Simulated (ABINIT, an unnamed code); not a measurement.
Planning a run of ABINIT 10.8.3 on AlHO2 (Pmn2_1). The input:

```
acell 3*1.0 Angstrom
rprim 
  2.832030000000 0.000000000000 0.000000000000
  0.000000000000 4.224170000000 0.000000000000
  0.000000000000 0.000000000000 4.712470000000
ntypat 3
znucl 13 1 8
natom 8
typat 1 1 2 2 3 3 3 3
xred 
  0.000000000000 0.725100000000 -0.000000000000
  0.500000000000 0.274900000000 0.500000000000
  0.000000000000 0.800200000000 0.483400000000
  0.500000000000 0.199800000000 0.983400000000
  0.000000000000 0.501300000000 0.656000000000
  0.500000000000 0.498700000000 0.156000000000
  0.000000000000 0.000800000000 0.353000000000
  0.500000000000 0.999200000000 0.853000000000
pp_dirpath "pseudos"
pseudos "Al.upf, H.upf, O.upf"
ecut 36
ngkpt 4 2 2
nshiftk 1
shiftk 0 0 0
kptopt 1
chksymbreak 0
istwfk *1
occopt 1
irdwfk 1
optdriver 99
bs_calctype 1
mbpt_sciss 2.562 eV
bs_loband 7
nband 22
bs_exchange_term 1
bs_coulomb_term 11
bs_coupling 0
bs_algorithm 1
bs_freq_mesh 0 15 0.1 eV
zcut 0.15 eV
ecuteps 3.6
ecutwfn 18
inclvkb 2
irdscr 1
indata_prefix "in"
outdata_prefix "out"
tmpdata_prefix "tmp"
```

```sh
OMP_NUM_THREADS=1 mpirun -n 4 abinit run.abi > log
```

Q: How long will it take on 4 MPI ranks of Intel Xeon Platinum 8259CL at 2.50GHz (Skylake/Cascade Lake), shared host, and how much memory?

It took 44 s; on shared hardware allow 22 s to 87 s. Peak host memory was 0.49 GiB.

The kernel grows as the square of the matrix size, and full diagonalisation as its cube.

[Paths, hosts, dates, memory and timing lines, banners, echoed tables and standing remarks are left out of the program output.]

[Logs are printed without paths, hosts, clocks, repeated set-up lines and the standing remarks that a program may print on its own settings, such as how far it seeks lower states.]

[Runs of the session that timed out or met a known fault of the program may be left out.]

[Hosts, paths, dates, database ids (printed as entryN), source tags and the programs' standing remarks are cut or masked in the printed files.]

[G0W0 gaps are taken among the corrected bands and points alone; a level outside them can change the order at an edge.]

[Where the unnamed code stands beside ABINIT at settings called matched, ABINIT's density can come from a denser mesh and the files from another edition; pairs whose starting gaps differed by over 0.03 eV were left out, so agreement reads better than it is.]
